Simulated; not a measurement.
# Bands, cutoff and cost in G0W0 for SnS2 (P-3m1), part 2 of 2

Aim: see how the G0W0 gap of SnS2 (P-3m1) on PBE moves with empty bands and screening cutoff, and what each rung costs.

G0W0 on PBE, plane waves, PAW. Known limits of the many-body steps: not at the basis limit; no spin-orbit coupling; coarse k mesh.

So far. Step 4 (435 empty bands, screening to 200 eV): Against the run with 6×6×4 mesh, 202 empty bands, screening to 120 eV, the gap moves by −0.0005 eV. Step 5 (Changing the k mesh: 6×6×2 mesh, 202 empty bands …): Against the run with 6×6×4 mesh, 202 empty bands, screening to 120 eV, the gap moves by +0.03 eV. A band edge is found at another k point on this mesh.

**6. Changing the frequency model: 6×6×4 mesh, 202 empty bands, screening to 120 eV, plasmon pole**

A plasmon pole stands in for the full frequency dependence of the screening; this run shows what that costs in accuracy.

Input file input.yaml:

```yaml
crystal:
  lattice:
    - [3.6456, 0.0, 0.0]
    - [-1.8228, 3.157182, 0.0]
    - [0.0, 0.0, 5.8934]
  atoms:
    - { symbol: Sn, position: [0.0, 0.0, 0.0] }
    - { symbol: S, position: [0.3333333333, 0.6666666667, 0.252241485] }
    - { symbol: S, position: [0.6666666667, 0.3333333333, 0.747758515] }
kpoints:
  mp_grid: { grid: [6, 6, 4] }
hamiltonian:
  xc: pbe
scf:
  occupations: { method: fixed }
gw:
  n_empty_bands: 202
  ecut_chi: 120
  qp_bands: [v2, c2]
  qp_kpoints: band_edges
  screening: { model: godby_needs }
```

Started as:

```bash
dft run input.yaml --threads 3 --pin off --max-ram 92160MiB --backend cuda --events-out ev --progress --plain --runs-dir out --devices 1 --max-vram 13GiB
```

Numbers of over 12 decimals in the logs are rounded to 6 here.

Log:

```text
GPUs: using 1 of 1 available (devices: 1).
[...]
GPU FFT provider: cuFFT
GPU libraries: cuBLAS 13.8.2, cuFFT 12.4.0, cuSOLVER 12.3.4
Crystal: 3 atoms, lattice volume = 67.832 Å³
Basis set: ecut = 420 eV, 1315 PW (Γ)
Bands: 17, of which v1, the nominal top of the filled ones, is band 13 counted from 1 (12 counted from 0)
Symmetry: 12 space group operations
[...]
k-points: 24 of 144
[...]
1    15     10.2753    -7.9555    -4.1444   -12.3630  0.8053    10.5383    10.5385  root
[...]
23    12      6.1881   -18.2315     2.1604   -15.5682  0.7648     5.6836     5.6852  root
    23    13      6.1881   -18.2315     2.1604   -15.5682  0.7648     5.6836     5.6852  root
    23    14      9.5320   -11.8486    -3.8777   -16.2970  0.7771    10.1032    10.1027  root
    23    15     11.8056    -7.6780    -4.3702   -12.3767  0.8017    12.1356    12.1341  root
[key lines of the parts left out:]
SCF converged after 7 iterations
Free energy (F): -7829.408598 eV
Fermi energy:    6.525450 eV
```

Run time: 53 s. Hardware: 1 × NVIDIA H100 80GB HBM3 (shared by 6 runs) with 3 threads of AMD EPYC 7R13 (Zen 3), shared host; peak memory 1.7 GiB.

Numbers from this step:

| Property | Result |
| --- | --- |
| bands summed | 215 |
| plasmon-pole fit frequency | 22.99 eV |
| RPA ε∞ on this mesh (eigenvalues) | 6.073, 8.598, 8.598 |
| plane waves in the screening matrix | 197 |
| G0W0 gap on the mesh | 2.287 eV |
| k of the valence top | 0, 0, 0 |
| k of the conduction bottom | 0, -0.5, 0.25 |
| starting gap on the mesh | 1.453 eV |
| least direct G0W0 gap on the computed points | 2.716 eV |

Against the run with 6×6×4 mesh, 202 empty bands, screening to 120 eV, the gap moves by +0.03 eV.

**7. Changing the files: 6×6×4 mesh, 202 empty bands, screening to 120 eV, hard PAW files**

Other atomic data (hard PAW) test the pseudisation: the cutoff goes from 420 to 640 eV and the valence electrons from 26 to 34, which opens shells that were frozen.

Edit input.yaml of step 6 so:

```diff
@@ -13,2 +13,3 @@
   xc: pbe
+  pseudopotentials: { kind: paw, source: dft }
 scf:
@@ -20,2 +21,2 @@
   qp_kpoints: band_edges
-  screening: { model: godby_needs }
+  screening: { model: contour_deformation }
```

Log:

```text
GPUs: using 1 of 1 available (devices: 1).
[...]
GPU FFT provider: cuFFT
GPU libraries: cuBLAS 13.8.2, cuFFT 12.4.0, cuSOLVER 12.3.4
Crystal: 3 atoms, lattice volume = 67.832 Å³
Basis set: ecut = 640 eV, 2539 PW (Γ)
Bands: 21, of which v1, the nominal top of the filled ones, is band 17 counted from 1 (16 counted from 0)
Symmetry: 12 space group operations
[...]
k-points: 24 of 144
[...]
1    19     11.1480    -7.9456    -4.1732   -12.3523  0.7889    11.3824    11.3815  root
[...]
23    16      7.0601   -18.2310     2.1395   -15.5672  0.7313     6.5295     6.5357  root
    23    17      7.0601   -18.2310     2.1395   -15.5672  0.7313     6.5295     6.5357  root
    23    18     10.4047   -11.8494    -4.0106   -16.3006  0.7406    10.8510    10.8453  root
    23    19     12.6789    -7.6654    -4.4074   -12.3641  0.7838    12.9716    12.9701  root
[key lines of the parts left out:]
SCF converged after 8 iterations
Free energy (F): -11530.384732 eV
Fermi energy:    7.397212 eV
```

Elapsed: 23 s, on 1 × NVIDIA H100 80GB HBM3 (shared by 6 runs) with 3 threads; peak memory 1.5 GiB.

Numbers from this step:

```yaml
bands_summed: 219
rpa_eps_infinity_on_this_mesh_eigenvalues: 6.071, 8.598, 8.598
plane_waves_in_the_screening_matrix: 197
g0w0_gap_on_the_mesh: 2.259 eV
k_of_the_valence_top: 0, 0, 0
k_of_the_conduction_bottom: 0, -0.5, 0.25
starting_gap_on_the_mesh: 1.454 eV
least_direct_g0w0_gap_on_the_computed_points: 2.662 eV
```

Against the run with 6×6×4 mesh, 202 empty bands, screening to 120 eV, the gap moves by +0.007 eV.

**8. Convergence and cost**

Times are wall times on 1 × NVIDIA H100 80GB HBM3 (shared by 6 runs) with 3 threads of AMD EPYC 7R13 (Zen 3), shared host, good to a factor of about two.

| mesh | files | frequency | bands summed | cutoff (eV) | start (eV) | G0W0 (eV) | time | host memory (GiB) |
| --- | --- | --- | --- | --- | --- | --- | --- | --- |
| 6×6×4 | default PAW | contour deformation | 84 | 60 | 1.453 | 2.215 | 21 s | 1.1 |
| 6×6×4 | default PAW | contour deformation | 215 | 120 | 1.453 | 2.252 | 32 s | 1.4 |
| 6×6×4 | default PAW | contour deformation | 448 | 200 | 1.453 | 2.251 | 60 s | 2.1 |
| 6×6×2 | default PAW | contour deformation | 215 | 120 | 1.469 | 2.280 | 12 s | 1.2 |
| 6×6×4 | default PAW | plasmon pole | 215 | 120 | 1.453 | 2.287 | 53 s | 1.7 |
| 6×6×4 | hard PAW | contour deformation | 219 | 120 | 1.454 | 2.259 | 23 s | 1.5 |

The parts of the quasiparticle energy at the two band edges (eV; QP = start + Σx + Σc − Vxc):

```
      run               edge  start      Σx     Σc     Vxc     Z    QP
 84 bands        valence top   6.53  -18.44   2.52  -15.77  0.74  6.38
 84 bands  conduction bottom   7.98  -10.78  -3.00  -14.39  0.78  8.59
215 bands        valence top   6.53  -18.44   2.14  -15.77  0.73  6.00
215 bands  conduction bottom   7.98  -10.78  -3.34  -14.39  0.77  8.25
448 bands        valence top   6.53  -18.44   1.95  -15.77  0.73  5.82
448 bands  conduction bottom   7.98  -10.78  -3.53  -14.39  0.77  8.07
```

**9. Outcome**

| Item | Value |
| --- | --- |
| 84 bands, 60 eV | 2.215 eV |
| 215 bands, 120 eV | 2.252 eV |
| 448 bands, 200 eV | 2.251 eV |
| estimated limit in bands and cutoff | 2.25 eV |
| mesh and start | 6×6×4, PBE |

In words: A line in one over the bands through the two highest rungs gives 2.25 eV, −0.0004 eV from the top rung; the pair below gives 2.28 eV, so the series converges faster than that law. The rungs stand 0.04 eV (84 bands), 0.00 eV (215 bands) and 0.00 eV (448 bands) from it. From 84 to 448 bands the gap moves by +0.04 eV while the time grows 2.8-fold. Σc changes by −0.56 eV at the valence top and −0.53 eV at the conduction bottom, so the levels themselves move more than the gap between them. On the 6×6×2 mesh in place of 6×6×4 the gap differs by +0.03 eV, of which +0.02 eV is already in the start. The plasmon-pole model gives +0.03 eV against contour deformation, 4 % of the correction, and saved no time in this program. Hard PAW files move the gap by +0.01 eV at equal bands and cutoff, +0.001 eV of it in the start. The 6×6×4 mesh misses a band edge: over a band path and its finer mesh (run apart) the PBE gap is 1.38 eV, so the G0W0 gap over the zone may lie about 0.07 eV below its value on the mesh. The many-body steps are scalar-relativistic: spin-orbit coupling is not in them.

[Paths, hosts, dates, memory and timing lines, banners, echoed tables and standing remarks are left out of the program output.]

[Logs are printed without paths, hosts, clocks, repeated set-up lines and the standing remarks that a program may print on its own settings, such as how far it seeks lower states.]

[Runs of the session that timed out or met a known fault of the program may be left out.]

[Cells called generated may have been cut or substituted from an entry of the Crystallography Open Database or the Materials Project.]

[Hosts, paths, dates, database ids (printed as entryN), source tags and the programs' standing remarks are cut or masked in the printed files.]
